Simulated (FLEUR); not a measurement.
# Magnetic state of MnS (Rambergite) from several starts, part 2 of 3

A self-consistent run ends on one state, which hangs on the start. Several orders of MnS (Rambergite) are started in FLEUR and their energies compared.

FLEUR MaX-R8.1; PBE with U = 4 eV on Mn d; all-electron FLAPW, Dirac cores, scalar-relativistic bands.

So far, largest spin moment in the muffin-tin sphere (μB): step 2 (run 1 (ferro ++)) 4.73.

The database entry behind the starting cell differs from later determinations by our own check (about 0.3 % short against later determinations), so it need not match the best structure at ambient conditions.

### 4. Run 3 (antiferro +-)

An opposed order shows whether neighbours prefer unlike signs.

The k list default-1 (kpts.xml, not shown) is a Γ-centred 10×10×6 mesh.

File inp.xml:

```
<?xml version="1.0" encoding="UTF-8" standalone="no"?>
<fleurInput fleurInputVersion="0.39">
   <comment>
      MnS
   </comment>
   <calculationSetup>
      <cutoffs Kmax="4.29" Gmax="12.9" GmaxXC="12.9" numbands="0"/>
      <scfLoop itmax="120" minDistance="0.0001" maxIterBroyd="15" imix="Anderson" alpha="0.05" precondParam="0.0" spinf="2.0" sdNocoIR="T"/>
      <coreElectrons ctail="T" frcor="F" kcrel="0" coretail_lmax="0"/>
      <xcFunctional name="pbe" relativisticCorrections="F"/>
      <magnetism jspins="2"/>
      <soc l_soc="F" theta="0.0" phi="0.0" spav="F"/>
      <expertModes spex="0" secvar="F"/>
      <geometryOptimization l_f="F" forcealpha="1.0" forcemix="BFGS" epsdisp="0.00001" epsforce="0.00001"/>
      <ldaU l_linMix="F" mixParam="0.05" spinf="1.0"/>
   </calculationSetup>
   <cell>
      <bzIntegration valenceElectrons="42.0" mode="hist" fermiSmearingEnergy="0.00367493">
         <kPointListSelection listName="default-1"/>
         <xi:include xmlns:xi="http://www.w3.org/2001/XInclude" href="kpts.xml"> </xi:include>
      </bzIntegration>
      <xi:include xmlns:xi="http://www.w3.org/2001/XInclude" href="sym.xml"> </xi:include>
      <bulkLattice scale="1.0">
         <bravaisMatrix>
            <row-1>    7.5135510713529081     0.0000000000188973     0.0000000000000000</row-1>
            <row-2>   -3.7567755356859025     6.5069261004216132     0.0000000000000000</row-2>
            <row-3>    0.0000000000000000     0.0000000000000000    12.1547184334272007</row-3>
         </bravaisMatrix>
      </bulkLattice>
   </cell>
   <atomSpecies>
      <species name="Manganese 4.500" element="Mn" atomicNumber="25">
         <mtSphere radius="2.69" gridPoints="889" logIncrement="0.014"/>
         <atomicCutoffs lmax="10" lnonsphr="8"/>
         <electronConfig flipSpins="F">
            <coreConfig>(1s1/2) (2s1/2) (2p1/2) (2p3/2)</coreConfig>
            <valenceConfig>(3s1/2) (3p1/2) (3p3/2) (4s1/2) (3d3/2) (3d5/2)</valenceConfig>
            <stateOccupation state="(3d3/2)" spinUp="1.75" spinDown="0.25"/>
            <stateOccupation state="(3d5/2)" spinUp="3.0" spinDown="0.0"/>
         </electronConfig>
         <energyParameters s="4" p="4" d="3" f="4"/>
         <ldaU l="2" U="4.0" J="0.0" l_amf="F"/>
         <lo type="SCLO" l="0" n="3" eDeriv="0"/>
         <lo type="SCLO" l="1" n="3" eDeriv="0"/>
      </species>
      <species name="Manganese -4.500" element="Mn" atomicNumber="25">
         <mtSphere radius="2.69" gridPoints="889" logIncrement="0.014"/>
         <atomicCutoffs lmax="10" lnonsphr="8"/>
         <electronConfig flipSpins="F">
            <coreConfig>(1s1/2) (2s1/2) (2p1/2) (2p3/2)</coreConfig>
            <valenceConfig>(3s1/2) (3p1/2) (3p3/2) (4s1/2) (3d3/2) (3d5/2)</valenceConfig>
            <stateOccupation state="(3d3/2)" spinUp="0.25" spinDown="1.75"/>
            <stateOccupation state="(3d5/2)" spinUp="0.0" spinDown="3.0"/>
         </electronConfig>
         <energyParameters s="4" p="4" d="3" f="4"/>
         <ldaU l="2" U="4.0" J="0.0" l_amf="F"/>
         <lo type="SCLO" l="0" n="3" eDeriv="0"/>
         <lo type="SCLO" l="1" n="3" eDeriv="0"/>
      </species>
      <species name="Sulfur (S)" element="S" atomicNumber="16">
         <mtSphere radius="1.75" gridPoints="579" logIncrement="0.02"/>
         <atomicCutoffs lmax="6" lnonsphr="4"/>
         <electronConfig flipSpins="F">
            <coreConfig>(1s1/2) (2s1/2) (2p1/2) (2p3/2)</coreConfig>
            <valenceConfig>(3s1/2) (3p1/2) (3p3/2)</valenceConfig>
            <stateOccupation state="(3p1/2)" spinUp="0.666667" spinDown="0.666667"/>
            <stateOccupation state="(3p3/2)" spinUp="1.333333" spinDown="1.333333"/>
         </electronConfig>
         <energyParameters s="3" p="3" d="3" f="4"/>
      </species>
   </atomSpecies>
   <atomGroups>
      <atomGroup species="Manganese 4.500">
         <relPos label="                   1">1.000/3.000 -1.000/3.000 .0000000000</relPos>
         <force calculate="T" relaxXYZ="TTT"/>
      </atomGroup>
      <atomGroup species="Manganese -4.500">
         <relPos label="                   2">-1.000/3.000 1.000/3.000 1.000/2.000</relPos>
         <force calculate="T" relaxXYZ="TTT"/>
      </atomGroup>
      <atomGroup species="Sulfur (S)">
         <relPos label="                   3">1.000/3.000 -1.000/3.000 .3850000000</relPos>
         <force calculate="T" relaxXYZ="TTT"/>
      </atomGroup>
      <atomGroup species="Sulfur (S)">
         <relPos label="                   4">-1.000/3.000 1.000/3.000 -.1150000000</relPos>
         <force calculate="T" relaxXYZ="TTT"/>
      </atomGroup>
   </atomGroups>
   <output dos="F" band="F" slice="F">
      <bandDOS minEnergy="-.5*Htr" maxEnergy="0.5*Htr" sigma="0.015" storeEVData="T"/>
      <plotting iplot="0" polar="F">
         <plot TwoD="T" vec1="  1.0  0.0  0.0" vec2="  0.0  1.0  0.0" vec3="  0.0  0.0  1.0" zero="  0.0  0.0  0.0" file="plot"/>
      </plotting>
      <moessbauerParams electricFieldGradient="F" isomerShift="F" coreHyperfine="F" valenceHyperfine="F"/>
   </output>
</fleurInput>
```

File crystal.txt:

```
MnS
&input film=F cartesian=F /
3.97599999997  0.00000000001  0.00000000000
-1.98799999999  3.44331700542  0.00000000000
0.00000000000  0.00000000000  6.43200000000
1.8897261246
1.0 1.0 1.0

4
25 0.33333333333  0.66666666667  0.00000000000 : 4.500
25 0.66666666667  0.33333333333  0.50000000000 : -4.500
16 0.33333333333  0.66666666667  0.38500000000
16 0.66666666667  0.33333333333  0.88500000000

&kpt div1=10 div2=10 div3=6 gamma=T /
```

Started as:

```console
$ OMP_NUM_THREADS=1 inpgen -f crystal.txt > inpgen.log  # inp.xml is then edited as shown
$ OMP_NUM_THREADS=1 mpirun -n 4 fleur_MPI > fleur.log
```

The program printed:

```text
[banner, memory and clock lines left out]
Welcome to FLEUR        (www.flapw.de)
      MaX-Release 8.1          (www.max-centre.eu)

 ========== k-point set info ==========
 Selected k-point list: default-1
 k-point list type: mesh
 10 x 10 x 6
 Number of k points: 72

 [... set-up left out ...]
 no density matrix found ... skipping LDA+U
 Reset of history
 Iteration:     1   Distance:       8.90815734 me/bohr^3
 Iteration:     2   Distance:       8.62867483 me/bohr^3
 Iteration:     3   Distance:       7.94753663 me/bohr^3
[...]
[... left out ...]
            <freeEnergy value="-3115.7118564622"/>
            <extrapolationTo0K value="-3115.7118564622"/>
         </totalEnergy>
         [... left out ...]
         <ldaUDensityMatrixConvergence>
            <distance spin="1" distance="0.000002"/>
            <distance spin="2" distance="0.000003"/>
         </ldaUDensityMatrixConvergence>
         <densityConvergence units="me/bohr^3">
            <chargeDensity spin="1" distance="0.0000329690"/>
            <chargeDensity spin="2" distance="0.0000412765"/>
            <overallChargeDensity distance="0.0000490606"/>
            <spinDensity distance="0.0000563423"/>
         </densityConvergence>
      </iteration>
```

Wall time 17 min (4 MPI ranks of AMD EPYC 7571, shared host); peak memory 0.55 GiB.

Spin moment in the muffin-tin sphere by atom:

| atom | spin moment in the muffin-tin sphere (μB) |
| --- | --- |
| Mn1 | 4.66 |
| Mn2 | -4.66 |
| S3 | -0.01 |
| S4 | 0.01 |

This step gave:

```yaml
free_energy: -84782.8388 eV
program_s_band_gap_on_this_mesh_in_a_metal_only_a_level_spacing: 2.338 eV
magnetization: 0 μB
final_state: antiferromagnetic
```

It lies 52.5 meV a seeded atom under the first start, and its largest moment is 4.66 μB against 4.73 μB.

### 5. Order 4, typed as antiferro q=(0,1/2,1/2) +-+-

Another pattern of signs weighs the neighbour shells otherwise.

The cell is doubled to 8 atoms to hold this order. Its mesh is not equivalent to the first one. The k list default-1 (kpts.xml, not shown) is a Γ-centred 10×5×10 mesh.

Changes to inp.xml since step 4:

```diff
@@ -17,3 +17,3 @@
    <cell>
-      <bzIntegration valenceElectrons="42.0" mode="hist" fermiSmearingEnergy="0.00367493">
+      <bzIntegration valenceElectrons="84.0" mode="hist" fermiSmearingEnergy="0.00367493">
          <kPointListSelection listName="default-1"/>
@@ -24,5 +24,5 @@
          <bravaisMatrix>
-            <row-1>    7.5135510713529081     0.0000000000188973     0.0000000000000000</row-1>
-            <row-2>   -3.7567755356859025     6.5069261004216132     0.0000000000000000</row-2>
-            <row-3>    0.0000000000000000     0.0000000000000000    12.1547184334272007</row-3>
+            <row-1>    7.5135510714095997     0.0000000000000000     0.0000000000000000</row-1>
+            <row-2>   -7.5135510714095997    13.0138522007676372     0.0000000000000000</row-2>
+            <row-3>   -3.7567755357047998     6.5069261003838186    12.1547184334272007</row-3>
          </bravaisMatrix>
@@ -73,3 +73,3 @@
       <atomGroup species="Manganese 4.500">
-         <relPos label="                   1">1.000/3.000 -1.000/3.000 .0000000000</relPos>
+         <relPos label="                   1">1.000/3.000 1.000/3.000 .0000000000</relPos>
          <force calculate="T" relaxXYZ="TTT"/>
@@ -77,3 +77,11 @@
       <atomGroup species="Manganese -4.500">
-         <relPos label="                   2">-1.000/3.000 1.000/3.000 1.000/2.000</relPos>
+         <relPos label="                   2">1.000/3.000 -1.000/6.000 .0000000000</relPos>
+         <force calculate="T" relaxXYZ="TTT"/>
+      </atomGroup>
+      <atomGroup species="Manganese 4.500">
+         <relPos label="                   3">-1.000/3.000 -1.000/12.000 1.000/2.000</relPos>
+         <force calculate="T" relaxXYZ="TTT"/>
+      </atomGroup>
+      <atomGroup species="Manganese -4.500">
+         <relPos label="                   4">-1.000/3.000 5.000/12.000 1.000/2.000</relPos>
          <force calculate="T" relaxXYZ="TTT"/>
@@ -81,3 +89,3 @@
       <atomGroup species="Sulfur (S)">
-         <relPos label="                   3">1.000/3.000 -1.000/3.000 .3850000000</relPos>
+         <relPos label="                   5">1.000/3.000 .1408333333 .3850000000</relPos>
          <force calculate="T" relaxXYZ="TTT"/>
@@ -85,3 +93,11 @@
       <atomGroup species="Sulfur (S)">
-         <relPos label="                   4">-1.000/3.000 1.000/3.000 -.1150000000</relPos>
+         <relPos label="                   6">1.000/3.000 -.3591666667 .3850000000</relPos>
+         <force calculate="T" relaxXYZ="TTT"/>
+      </atomGroup>
+      <atomGroup species="Sulfur (S)">
+         <relPos label="                   7">-1.000/3.000 -.2758333334 -.1150000000</relPos>
+         <force calculate="T" relaxXYZ="TTT"/>
+      </atomGroup>
+      <atomGroup species="Sulfur (S)">
+         <relPos label="                   8">-1.000/3.000 .2241666666 -.1150000000</relPos>
          <force calculate="T" relaxXYZ="TTT"/>
```

File crystal.txt:

```
MnS
&input film=F cartesian=F /
3.97600000000  0.00000000000  0.00000000000
-3.97600000000  6.88663401080  0.00000000000
-1.98800000000  3.44331700540  6.43200000000
1.8897261246
1.0 1.0 1.0

8
25 0.33333333340  0.33333333340  0.00000000000 : 4.500
25 0.33333333330  0.83333333330  0.00000000000 : -4.500
25 0.66666666660  0.91666666660  0.50000000000 : 4.500
25 0.66666666660  0.41666666660  0.50000000000 : -4.500
16 0.33333333330  0.14083333330  0.38500000000
16 0.33333333330  0.64083333330  0.38500000000
16 0.66666666660  0.72416666660  0.88500000000
16 0.66666666660  0.22416666660  0.88500000000

&kpt div1=10 div2=5 div3=10 gamma=T /
```

The program printed:

```text
[banner, memory and clock lines left out]
Welcome to FLEUR        (www.flapw.de)
      MaX-Release 8.1          (www.max-centre.eu)

 ========== k-point set info ==========
 Selected k-point list: default-1
 k-point list type: mesh
 10 x 5 x 10
 Number of k points: 252

 [... set-up left out ...]
 no density matrix found ... skipping LDA+U
 Reset of history
 Iteration:     1   Distance:       8.86035428 me/bohr^3
 Iteration:     2   Distance:       8.60875463 me/bohr^3

--- out.xml (last complete iteration) ---
<iteration numberForCurrentRun="    2" overallNumber="    2">
[...]
(+0.00165,+0.00001) (+0.00004,+0.02338) (+0.00072,+0.00006) (-0.00058,-0.00663) (+0.06950,+0.00000)
            </densityMatrixFor>
            <densityMatrixFor spin="2" atomType="1" uIndex="1" l="2" U="4.00000000" J="0.00000000">
               (+0.07054,+0.00000) (-0.00061,+0.00722) (-0.00086,-0.00006) (+0.00002,-0.02274) (+0.00074,-0.00001)
               (-0.00061,-0.00722) (+0.04304,+0.00000) (+0.00007,-0.00451) (+0.00065,-0.00001) (+0.00002,+0.02939)
               (-0.00086,+0.00006) (+0.00007,+0.00451) (+0.07603,+0.00000) (+0.00007,-0.00339) (-0.00031,+0.00007)
[... rest left out ...]
```

The job ended after 58 min (4 MPI ranks; peak memory 2.2 GiB).

The run was cut off at its time limit.

### 6. Order 5, typed as antiferro q=(0,0,1/2) +-+-

Another pattern of signs weighs the neighbour shells otherwise.

This order needs a doubled cell of 8 atoms. The mesh is halved along the doubled vector, so that both cells sample the same points. The k list default-1 (kpts.xml, not shown) is a Γ-centred 10×10×3 mesh.

Changes to inp.xml since step 5:

```diff
@@ -24,5 +24,5 @@
          <bravaisMatrix>
-            <row-1>    7.5135510714095997     0.0000000000000000     0.0000000000000000</row-1>
-            <row-2>   -7.5135510714095997    13.0138522007676372     0.0000000000000000</row-2>
-            <row-3>   -3.7567755357047998     6.5069261003838186    12.1547184334272007</row-3>
+            <row-1>    7.5135510713529081     0.0000000000188973     0.0000000000000000</row-1>
+            <row-2>   -3.7567755356859025     6.5069261004216132     0.0000000000000000</row-2>
+            <row-3>    0.0000000000000000     0.0000000000000000    24.3094368668544014</row-3>
          </bravaisMatrix>
@@ -73,3 +73,3 @@
       <atomGroup species="Manganese 4.500">
-         <relPos label="                   1">1.000/3.000 1.000/3.000 .0000000000</relPos>
+         <relPos label="                   1">1.000/3.000 -1.000/3.000 .0000000000</relPos>
          <force calculate="T" relaxXYZ="TTT"/>
@@ -77,3 +77,3 @@
       <atomGroup species="Manganese -4.500">
-         <relPos label="                   2">1.000/3.000 -1.000/6.000 .0000000000</relPos>
+         <relPos label="                   2">1.000/3.000 -1.000/3.000 1.000/2.000</relPos>
          <force calculate="T" relaxXYZ="TTT"/>
@@ -81,3 +81,3 @@
       <atomGroup species="Manganese 4.500">
-         <relPos label="                   3">-1.000/3.000 -1.000/12.000 1.000/2.000</relPos>
+         <relPos label="                   3">-1.000/3.000 1.000/3.000 1.000/4.000</relPos>
          <force calculate="T" relaxXYZ="TTT"/>
@@ -85,3 +85,3 @@
       <atomGroup species="Manganese -4.500">
-         <relPos label="                   4">-1.000/3.000 5.000/12.000 1.000/2.000</relPos>
+         <relPos label="                   4">-1.000/3.000 1.000/3.000 -1.000/4.000</relPos>
          <force calculate="T" relaxXYZ="TTT"/>
@@ -89,3 +89,3 @@
       <atomGroup species="Sulfur (S)">
-         <relPos label="                   5">1.000/3.000 .1408333333 .3850000000</relPos>
+         <relPos label="                   5">1.000/3.000 -1.000/3.000 .1925000000</relPos>
          <force calculate="T" relaxXYZ="TTT"/>
@@ -93,3 +93,3 @@
       <atomGroup species="Sulfur (S)">
-         <relPos label="                   6">1.000/3.000 -.3591666667 .3850000000</relPos>
+         <relPos label="                   6">1.000/3.000 -1.000/3.000 -.3075000000</relPos>
          <force calculate="T" relaxXYZ="TTT"/>
@@ -97,3 +97,3 @@
       <atomGroup species="Sulfur (S)">
-         <relPos label="                   7">-1.000/3.000 -.2758333334 -.1150000000</relPos>
+         <relPos label="                   7">-1.000/3.000 1.000/3.000 .4425000000</relPos>
          <force calculate="T" relaxXYZ="TTT"/>
@@ -101,3 +101,3 @@
       <atomGroup species="Sulfur (S)">
-         <relPos label="                   8">-1.000/3.000 .2241666666 -.1150000000</relPos>
+         <relPos label="                   8">-1.000/3.000 1.000/3.000 -.0575000000</relPos>
          <force calculate="T" relaxXYZ="TTT"/>
```

File crystal.txt:

```
MnS
&input film=F cartesian=F /
3.97599999997  0.00000000001  0.00000000000
-1.98799999999  3.44331700542  0.00000000000
0.00000000000  0.00000000000  12.86400000000
1.8897261246
1.0 1.0 1.0

8
25 0.33333333333  0.66666666667  0.00000000000 : 4.500
25 0.33333333333  0.66666666667  0.50000000000 : -4.500
25 0.66666666667  0.33333333333  0.25000000000 : 4.500
25 0.66666666667  0.33333333333  0.75000000000 : -4.500
16 0.33333333333  0.66666666667  0.19250000000
16 0.33333333333  0.66666666667  0.69250000000
16 0.66666666667  0.33333333333  0.44250000000
16 0.66666666667  0.33333333333  0.94250000000

&kpt div1=10 div2=10 div3=3 gamma=T /
```

The program printed:

```text
[banner, memory and clock lines left out]
Welcome to FLEUR        (www.flapw.de)
      MaX-Release 8.1          (www.max-centre.eu)

 ========== k-point set info ==========
 Selected k-point list: default-1
 k-point list type: mesh
 10 x 10 x 3
 Number of k points: 36

 [... set-up left out ...]
 no density matrix found ... skipping LDA+U
 Reset of history
 Iteration:     1   Distance:       8.94239411 me/bohr^3
 Iteration:     2   Distance:       8.63433852 me/bohr^3
 Iteration:     3   Distance:       7.95163154 me/bohr^3
[...]
(+0.00000,+0.00000) (+0.00101,+0.02743) (+0.00000,+0.00000) (+0.00000,+0.00000) (+0.06738,+0.00000)
            </densityMatrixFor>
            <densityMatrixFor spin="2" atomType="1" uIndex="1" l="2" U="4.00000000" J="0.00000000">
               (+0.07053,+0.00000) (+0.00000,+0.00000) (+0.00000,+0.00000) (+0.00122,-0.02681) (+0.00000,+0.00000)
               (+0.00000,+0.00000) (+0.04107,+0.00000) (+0.00000,+0.00000) (+0.00000,+0.00000) (+0.00122,+0.02681)
               (+0.00000,+0.00000) (+0.00000,+0.00000) (+0.08613,+0.00000) (+0.00000,+0.00000) (+0.00000,+0.00000)
[... rest left out ...]
```

The job ended after 65 min (4 MPI ranks; peak memory 1.1 GiB).

Numbers from this step:

| Item | Value |
| --- | --- |
| free energy | -169565.5857 eV |
| program's band gap on this mesh (in a metal only a level spacing) | 2.054 eV |
| magnetization | 0 μB |
| final state | antiferromagnetic |
| largest moment | 4.688 μB |

It lies 29.5 meV a seeded atom under the first start, and its largest moment is 4.69 μB against 4.73 μB.

(Part 2 of 3 ends here.)

[Logs and program files are shortened in this print: banners, set-up blocks, solver, clock and traceback lines can be left out without a mark of their own.]

[Logs are printed without paths, hosts, clocks, repeated set-up lines and the standing remarks that a program may print on its own settings, such as how far it seeks lower states.]

[Hosts, paths, dates, database ids (printed as entryN), source tags and the programs' standing remarks are cut or masked in the printed files.]

[Where a cell is said to come from a database of computed structures, the database is the Materials Project.]
